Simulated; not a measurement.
## Where V_F puts its levels in the gap of InF3 (R-3c)

Wanted: the transition levels of a vacancy in InF3 (R-3c), from a cell of 64 host atoms with 1 F taken out.

Program: an electronic-structure code. Level of theory: place-levels on PBEsol runs: charge-transition levels and formation energies with image-charge correction and potential alignment at the atomic sites. Results are calculated unless marked as measured.

## 1. The starting structure

The cell holds 63 atoms: 16 In and 47 F. Cell: a = 11.500 Å, b = 11.500 Å, c = 11.500 Å, α = 55.9°, β = 55.9°, γ = 55.9°. It derives from InF3 (space group R-3c). Nearest the centre at fractional (0.313, 0.437, 0.625): In10 at 2.08 Å, In56 at 2.08 Å, F18 at 2.93 Å, F12 at 2.93 Å, F11 at 2.93 Å, F35 at 2.93 Å, F15 at 2.95 Å, F29 at 2.95 Å.

Structure file:

```xyz
63
Lattice="5.3935 3.1140 9.6680 -5.3935 3.1140 9.6680 0.0000 -6.2279 9.6680" Properties=species:S:1:pos:R:3 pbc="T T T"
In    0.0000    0.0000    0.0000
In    0.0000    0.0000    7.2510
F     1.6810   -0.2024    8.4595
F    -1.0158   -1.3546    8.4595
F     0.6652   -1.5570    6.0425
F     1.0158    1.3546    6.0425
F    -1.6810    0.2024    6.0425
F    -0.6652    1.5570    8.4595
In    0.0000   -3.1140    4.8340
In    0.0000   -3.1140   12.0850
F     1.6810   -3.3163   13.2935
F    -1.0158   -4.4686   13.2935
F     0.6652   -4.6709   10.8765
F     1.0158   -1.7594   10.8765
F    -1.6810   -2.9116   10.8765
In   -2.6968    1.5570    4.8340
In   -2.6968    1.5570   12.0850
F    -1.0158    1.3546   13.2935
F    -3.7125    0.2024   13.2935
F    -2.0315    0.0000   10.8765
F    -1.6810    2.9116   10.8765
F    -4.3778    1.7594   10.8765
F    -3.3620    3.1140   13.2935
In   -2.6968   -1.5570    9.6680
In   -2.6968   -1.5570   16.9190
F    -1.0158   -1.7594   18.1275
F    -3.7125   -2.9116   18.1275
F    -2.0315   -3.1140   15.7105
F    -1.6810   -0.2024   15.7105
F    -4.3778   -1.3546   15.7105
F    -3.3620    0.0000   18.1275
In    2.6968    1.5570    4.8340
In    2.6968    1.5570   12.0850
F     4.3778    1.3546   13.2935
F     1.6810    0.2024   13.2935
F     3.3620    0.0000   10.8765
F     3.7125    2.9116   10.8765
F     1.0158    1.7594   10.8765
F     2.0315    3.1140   13.2935
In    2.6968   -1.5570    9.6680
In    2.6968   -1.5570   16.9190
F     4.3778   -1.7594   18.1275
F     1.6810   -2.9116   18.1275
F     3.3620   -3.1140   15.7105
F     3.7125   -0.2024   15.7105
F     1.0158   -1.3546   15.7105
F     2.0315    0.0000   18.1275
In    0.0000    3.1140    9.6680
In    0.0000    3.1140   16.9190
F     1.6810    2.9116   18.1275
F    -1.0158    1.7594   18.1275
F     0.6652    1.5570   15.7105
F     1.0158    4.4686   15.7105
F    -1.6810    3.3163   15.7105
F    -0.6652    4.6709   18.1275
In    0.0000    0.0000   14.5020
In    0.0000    0.0000   21.7530
F     1.6810   -0.2024   22.9615
F    -1.0158   -1.3546   22.9615
F     0.6652   -1.5570   20.5445
F     1.0158    1.3546   20.5445
F    -1.6810    0.2024   20.5445
F    -0.6652    1.5570   22.9615
```

Screening for the image-charge correction: ε∞ = (2.34, 2.34, 2.39), ε0 = (6.02, 6.02, 6.89), computed on the host (DFPT, PBEsol).

The cell's shortest repeat is 10.8 Å.

## 2. The runs of each charge state

A transition level is the Fermi level at which two charge states cost the same, so each charge needs its own total energy, at its own relaxed structure.

Random displacements of about 0.05 Å break the site symmetry at the start, so that the relaxation can reach a distorted minimum if there is one. Forces are taken at one point at (¼, ¼, ¼). The cell holds 1 electron more than the neutral one, with a uniform background that keeps it neutral on the whole.

One of the inputs; charge, spin and start change from state to state.

qm1.relax/input.yaml reads:

```yaml
crystal:
  lattice:
    - [2.69676967, 1.5569807, 4.83400227]
    - [-2.69676967, 1.5569807, 4.83400227]
    - [0.0, -3.11396139, 4.83400227]
  atoms:
    - { symbol: In, position: [0.0, 0.0, 0.0] }
    - { symbol: In, position: [0.5, 0.5, 0.5] }
    - { symbol: F, position: [0.87334069, 0.25, 0.62665931] }
    - { symbol: F, position: [0.25, 0.62665931, 0.87334069] }
    - { symbol: F, position: [0.37334069, 0.12665931, 0.75] }
    - { symbol: F, position: [0.75, 0.37334069, 0.12665931] }
    - { symbol: F, position: [0.12665931, 0.75, 0.37334069] }
    - { symbol: F, position: [0.62665931, 0.87334069, 0.25] }
  supercell: [2, 2, 2]
  defects: [{ vacancy: 15 }]
total_charge: -1
basis:
  ecutwfc: 420
  xc_grid: 2
hamiltonian:
  xc: pbesol
kpoints:
  mp_grid: { grid: [1, 1, 1], shift: [0.25, 0.25, 0.25] }
scf:
  occupations: { method: fixed }
  max_iter: 60
output:
  forces: true
  charged_corrections: { epsilon: [2.34, 2.34, 2.39], static_epsilon: [6.02, 6.02, 6.89] }
relax:
  f_tol: 0.01
  max_steps: 80
  random_displacement: { amplitude: 0.05, seed: 7769 }
checkpoint:
  write: "../qm1.relax.run"
  compress: false
  write_wavefunctions: true
  write_every: 100000
```

Command:

```sh
> dft run input.yaml --threads 4 --pin off --max-ram 6594MiB --backend cpu --events-out ev --progress --plain --runs-dir out
```

The relaxed structure is kept and the sampling changed to a 2×2×2 shifted mesh.

The run of this state that the levels use, under PBEsol:

qm1.point/input.yaml reads:

```yaml
crystal:
  checkpoint: "../qm1.relax.run"
  host: checkpoint
total_charge: -1
basis:
  ecutwfc: 420
  xc_grid: 2
hamiltonian:
  xc: pbesol
kpoints:
  mp_grid: { grid: [2, 2, 2], shift: [0.5, 0.5, 0.5] }
scf:
  occupations: { method: fermi_dirac, width: 0.01 }
  max_iter: 60
output:
  forces: true
  eigenvalues: true
  charged_corrections:
    epsilon: [2.34, 2.34, 2.39]
    static_epsilon: [6.02, 6.02, 6.89]
    defect_position: [0.302145, 0.447855, 0.625]
  eigenstates: { localisation: true }
  populations: true
  band_densities: [{ bands: [v1, v1] }, { bands: [c1, c1] }]
  write_density: true
  write_potential: true
  volumetric_format: npy
  elf: true
checkpoint:
  read: "../qm1.relax.run"
  write: "../qm1.point.run"
  compress: false
  write_wavefunctions: false
  write_every: 100000
```

Relaxations under PBEsol at one point at (¼, ¼, ¼); times on 4 threads of Intel Xeon Platinum 8488C (Sapphire Rapids), shared host:

| charge | moment (μB) | occupations | outcome | steps | largest displacement against the far atoms (Å) | time |
| --- | --- | --- | --- | --- | --- | --- |
| −1 | 0 | fixed | converged | 10 | 0.49 | 1.7 min |
| 0 | 1 | fixed | converged | 8 | 0.25 | 2.9 min |
| +1 | 0 | fixed | converged | 6 | 0.32 | 76 s |

Single points under PBEsol at a 2×2×2 shifted mesh; times on 4 threads of Intel Xeon Platinum 8488C (Sapphire Rapids), shared host:

| charge | moment (μB) | occupations | outcome | time |
| --- | --- | --- | --- | --- |
| −1 | 0 | fermi-dirac | converged | 70 s |
| 0 | 1 | fermi-dirac | converged | 2.9 min |
| +1 | 0 | fermi-dirac | converged | 59 s |

Distances (Å) from the ideal centre to the nearest atoms after relaxation with PBEsol:

| charge | moment (μB) | 1. | 2. | 3. | 4. | 5. | 6. |
| --- | --- | --- | --- | --- | --- | --- | --- |
| −1 | 0 | In 1.60 | In 1.62 | F 2.78 | F 2.80 | F 2.83 | F 2.84 |
| 0 | 1 | In 2.32 | In 2.32 | F 2.84 | F 2.84 | F 2.85 | F 2.85 |
| +1 | 0 | In 2.39 | In 2.40 | F 2.81 | F 2.81 | F 2.83 | F 2.83 |

## 3. place-levels, PBEsol

A charged cell interacts with its images and the background, and its potential has another zero than the host's. place-levels removes the first by a point-charge model, screened by the static dielectric constant since the ions have relaxed around the charge, and the second by comparing potentials at atoms far from the defect.

The host is a run of the defect-free crystal in the same cutoffs, grids and k-points, so that basis and sampling errors cancel in part in the differences. The host is run in a cell of 8 atoms on a matching mesh. Its band edges are searched through the zone by a band path, so the gap is smaller than, or equal to, that on the mesh. Chemical potentials are energies per atom of F (F2 molecule), run with the same functional and cutoff.

levels.point.yaml reads:

```yaml
host:
  run: host.point.run
states: [qm1.point.run, q0_M1.point.run, qp1.point.run]
geometry_from:
  qm1.point.run: qm1.relax.run
  q0_M1.point.run: q0_M1.relax.run
  qp1.point.run: qp1.relax.run
  host.point.run: host.relax.run
chemical_potentials:
  F:
    energy: -797.642924
    dataset: <sha256 of the dataset>
```

Command:

```sh
> dft place-levels levels.point.yaml -- --threads 4 --pin off --max-ram 6594MiB
```

Numbers of over 12 decimals in the logs are rounded to 6 here.

Log:

```text
[... repeated set-up lines and file paths are left out, and long positions are rounded to six places ...]
(+1/0) 4.219 eV above the valence edge (+4.221 eV without the band-filling correction), in the conduction band; not on the lower envelope
(0/-1) 3.631 eV above the valence edge (+3.630 eV without the band-filling correction), 0.542 eV under the conduction edge; not on the lower envelope
(+1/-1) 3.925 eV above the valence edge, 0.248 eV under the conduction edge: charges between them are lowest nowhere
formation energy of charge +1: +0.664 eV with the Fermi level at the valence edge
formation energy of charge 0: +4.883 eV with the Fermi level at the valence edge
formation energy of charge -1: +8.514 eV with the Fermi level at the valence edge
  edges by pbesol, gap 4.173 eV; the host is sampled to repeats of 21.57 Å
  the defect's cells are sampled to repeats of 21.57 Å, like sampling
  charge +1: -126055.8233 eV with its correction of +0.214 eV, at epsilon [6.02, 6.02, 6.89], aligned at sites: -0.1188 eV, mean over 25 atomic sites at or beyond 5.39 Å from the host's site at [0.3133, 0.4367, 0.6250] by the defect at [0.3021, 0.4479, [...]
  charge 0: +0.000 eV for its dipole among its images, +0.000 omitted
  charge -1: -126046.1564 eV with its correction of +0.342 eV, at epsilon [6.02, 6.02, 6.89], aligned at sites: -0.0090 eV, mean over 25 atomic sites at or beyond 5.39 Å from the host's site at [0.3133, 0.4367, 0.6250] by the defect at [0.3021, 0.4479, [...]
  of states[2] (qp1.point.run): how wide its charge is, is not read beside other atoms or cores, and a band state would take no correction. [...]
  of states[1] (q0_M1.point.run): a band-filling correction moves a carrier to the host's band edge, which changes its energy by -0.002 eV; its displacements don't fall off away from the defect: farther atoms stand 0.057 Å off the host's places. [...]
  of states[0] (qm1.point.run): how wide its charge is, is not read beside other atoms or cores, and a band state would take no correction. [...]
```

It took 0.18 s on 4 threads of Intel Xeon Platinum 8488C (Sapphire Rapids), shared host.

Levels between the charges placed, in eV above the valence top:

|  | gap (eV) | (+1/0) | (0/−1) |
| --- | --- | --- | --- |
| PBEsol | 4.17 | 4.22 | 3.63 |

Corrections by state:

| charge | moment (μB) | image terms and alignment (eV) | band filling (eV) | ε used | over the lowest of its charge, as the program ranks them, band filling apart (eV) |
| --- | --- | --- | --- | --- | --- |
| +1 | 0.0 | 0.214 | - | principal values (6.02, 6.02, 6.89) | 0.000 |
| 0 | 1.0 | 0.000 | -0.002 | - | 0.000 |
| −1 | 0.0 | 0.342 | - | principal values (6.02, 6.02, 6.89) | 0.000 |

From the program's caveats on the states, each cut to its opening words:

- charge +1, −1: how wide its charge is, is not read beside other atoms or cores, and a band state would take no correction
- charge +1: its alignment with the host at atomic sites is doubtful: the mean over the far sites moves by +0.0516 eV from their farther parts to their nearer, more than [...]
- charge +1: its displacements don't fall off away from the defect: farther atoms stand 0.072 Å off the host's places
- charge 0 (1 μB): a band-filling correction moves a carrier to the host's band edge, which changes its energy by -0.002 eV
- charge 0 (1 μB): its displacements don't fall off away from the defect: farther atoms stand 0.057 Å off the host's places
- charge 0 (1 μB): its moments are held at its close (magnetization.spin_locking), by a field of 0.187 eV a Bohr magneton, and its energy and levels are of the state that this [...]
- charge −1: its alignment with the host at atomic sites is doubtful: the mean over the far sites moves by -0.0857 eV from their farther parts to their nearer, more than [...]
- charge −1: its displacements don't fall off away from the defect: farther atoms stand 0.087 Å off the host's places

The host's formation energy from the elements is -2.497 eV per atom; it sets how far the chemical potentials can move.

Limit set by the element alone; other compounds of these elements are not counted. Chemical potentials from the elements' reference states: F 0.00 eV, In -9.99 eV. Formation energies (F-rich), with the Fermi level at the valence top and at the conduction bottom (gap 4.17 eV):

| charge | at valence top (eV) | at conduction bottom (eV) | correction included (eV) |
| --- | --- | --- | --- |
| +1 | 0.66 | 4.84 | 0.21 |
| 0 | 4.88 | 4.88 | 0.00 |
| −1 | 8.51 | 4.34 | 0.34 |

```csv
Fermi level (eV),lowest formation energy (eV)
0.00,0.66
0.38,1.04
0.76,1.42
1.14,1.80
1.52,2.18
1.90,2.56
2.28,2.94
2.66,3.32
3.04,3.70
3.42,4.08
3.79,4.46
4.17,4.34
```

Limit set by the element alone; other compounds of these elements are not counted. Chemical potentials from the elements' reference states: In 0.00 eV, F -3.33 eV. Formation energies (In-rich), with the Fermi level at the valence top and at the conduction bottom (gap 4.17 eV):

| charge | at valence top (eV) | at conduction bottom (eV) | correction included (eV) |
| --- | --- | --- | --- |
| +1 | -2.67 | 1.51 | 0.21 |
| 0 | 1.55 | 1.55 | 0.00 |
| −1 | 5.18 | 1.01 | 0.34 |

(Fermi level (eV), lowest formation energy (eV)): (0.00, -2.67), (0.38, -2.29), (0.76, -1.91), (1.14, -1.53), (1.52, -1.15), (1.90, -0.77), (2.28, -0.39), (2.66, -0.01), (3.04, 0.37), (3.42, 0.75), (3.79, 1.13), (4.17, 1.01)

## 4. Effect of the sampling

The relaxations' own energies give the levels at their sampling, for comparison.

levels.relax_mesh.yaml reads:

```yaml
host:
  run: host.relax.run
states: [qm1.relax.run, q0_M1.relax.run, qp1.relax.run]
chemical_potentials:
  F:
    energy: -797.642924
    dataset: <sha256 of the dataset>
```

Command:

```sh
> dft place-levels levels.relax_mesh.yaml -- --threads 4 --pin off --max-ram 6594MiB
```

Log:

```text
[...]
(0/-1) 3.851 eV above the valence edge, 0.321 eV under the conduction edge; not on the lower envelope
[...]
formation energy of charge +1: +0.664 eV with the Fermi level at the valence edge
formation energy of charge 0: +4.546 eV with the Fermi level at the valence edge
formation energy of charge -1: +8.397 eV with the Fermi level at the valence edge
  edges by pbesol, gap 4.172 eV; the host is sampled to repeats of 10.79 Å
[... the lines on each state left out ...]
```

Run time: 0.1 s. Hardware: 4 threads.

Levels between neighbouring charges, in eV above the valence top:

|  | gap (eV) | (+1/0) | (0/−1) |
| --- | --- | --- | --- |
| one point at (¼, ¼, ¼) | 4.17 | 3.88 | 3.85 |
| a 2×2×2 shifted mesh | 4.17 | 4.22 | 3.63 |

Going from one point at (¼, ¼, ¼) to a 2×2×2 shifted mesh moves formation energies against the elements by up to 0.34 eV; band-filling terms, which differ between samplings, are in these energies.

## 5. Another choice

In this try the input is made faulty on purpose, to show what that does.

A choice is tested by changing it alone.

levels.try0.yaml is levels.point.yaml with these lines changed:

```diff
+epsilon: 1.0001
+static_epsilon: 1.0001
```

Command:

```sh
> dft place-levels levels.try0.yaml -- --threads 4 --pin off --max-ram 6594MiB
```

Log:

```text
(+1/0) 3.038 eV above the valence edge, 1.135 eV under the conduction edge
[...]
formation energy of charge +1: +1.846 eV with the Fermi level at the valence edge
formation energy of charge 0: +4.885 eV with the Fermi level at the valence edge
formation energy of charge -1: +9.489 eV with the Fermi level at the valence edge
  edges by pbesol, gap 4.173 eV; the host is sampled to repeats of 21.57 Å
[... the lines on each state left out ...]
```

It took 0.17 s on 4 threads of Intel Xeon Platinum 8488C (Sapphire Rapids), shared host.

The change: no screening of the image charge.

Levels in eV above the valence top; the changed ones are not the defect's:

|  | gap (eV) | (+1/0) | (0/−1) |
| --- | --- | --- | --- |
| changed | 4.17 | 3.04 | 4.60 |
| as set up | 4.17 | 4.22 | 3.63 |

The largest shift is 1.18 eV, band-filling terms included.

## 6. Outcome

```
gap of the host                                                          : 4.17 eV (PBEsol)
level (plus 1/0)                                                         : 4.22 eV above the valence top, past the conduction bottom, not a change between lowest states (4.22 eV above the valence top without the band-filling term)
level (0/minus 1)                                                        : 3.63 eV above the valence top, not a change between lowest states (3.63 eV above the valence top without the band-filling term)
level (plus 1/minus 1)                                                   : 3.93 eV above the valence top
lowest of the charges placed, just above the valence top (0.02 eV)       : +1
lowest of the charges placed, just below the conduction bottom (0.02 eV) : −1
lowest formation energy at mid-gap of the charges run, F-rich            : 2.75 eV
lowest formation energy at mid-gap of the charges run, In-rich           : -0.58 eV
```

Of the charges placed (−1, 0 and +1), the lowest changes at 3.93 eV (+1/−1) above the valence top, in a gap of 4.17 eV. (+1/−1) passes over charge 0, which lies 0.29 eV above the two there; a lower structure or spin state of it, if missed, would change that. Charges above +1 and below −1 were not placed, so these runs say nothing of levels that involve them. States placed: +1 at 0 μB; 0 at 1 μB; −1 at 0 μB. Other spin states or structures, where not listed, weren't placed. Going from one point at (¼, ¼, ¼) to a 2×2×2 shifted mesh moves formation energies against the elements by up to 0.34 eV; band-filling terms, which differ between samplings, are in these energies. The program doubts the alignment of potentials for at least one state, a sign that the cell is small. What this leaves open: PBEsol makes the gap too small and tends to spread out bound carriers; where a gas molecule sets a chemical potential or the host's formation energy, its binding is uncorrected; spin–orbit coupling, which can matter with heavy atoms, is left out; force components of up to 0.18 eV/Å remain in a run at the final settings.

[Logs are printed without paths, hosts, clocks, repeated set-up lines and the standing remarks that a program may print on its own settings, such as how far it seeks lower states.]

[Hosts, paths, dates, database ids (printed as entryN), source tags and the programs' standing remarks are cut or masked in the printed files.]

[Where a table of states has a column of steps, it counts the stored structures, which are thinned; the runs took as many ionic steps or more.]

[A defect's name tells the site on which it was built; relaxed atoms can leave that site.]

[For some hosts the program warned that the k-mesh of the response run may be too coarse for force constants and the static dielectric constant; such warnings are not shown here.]
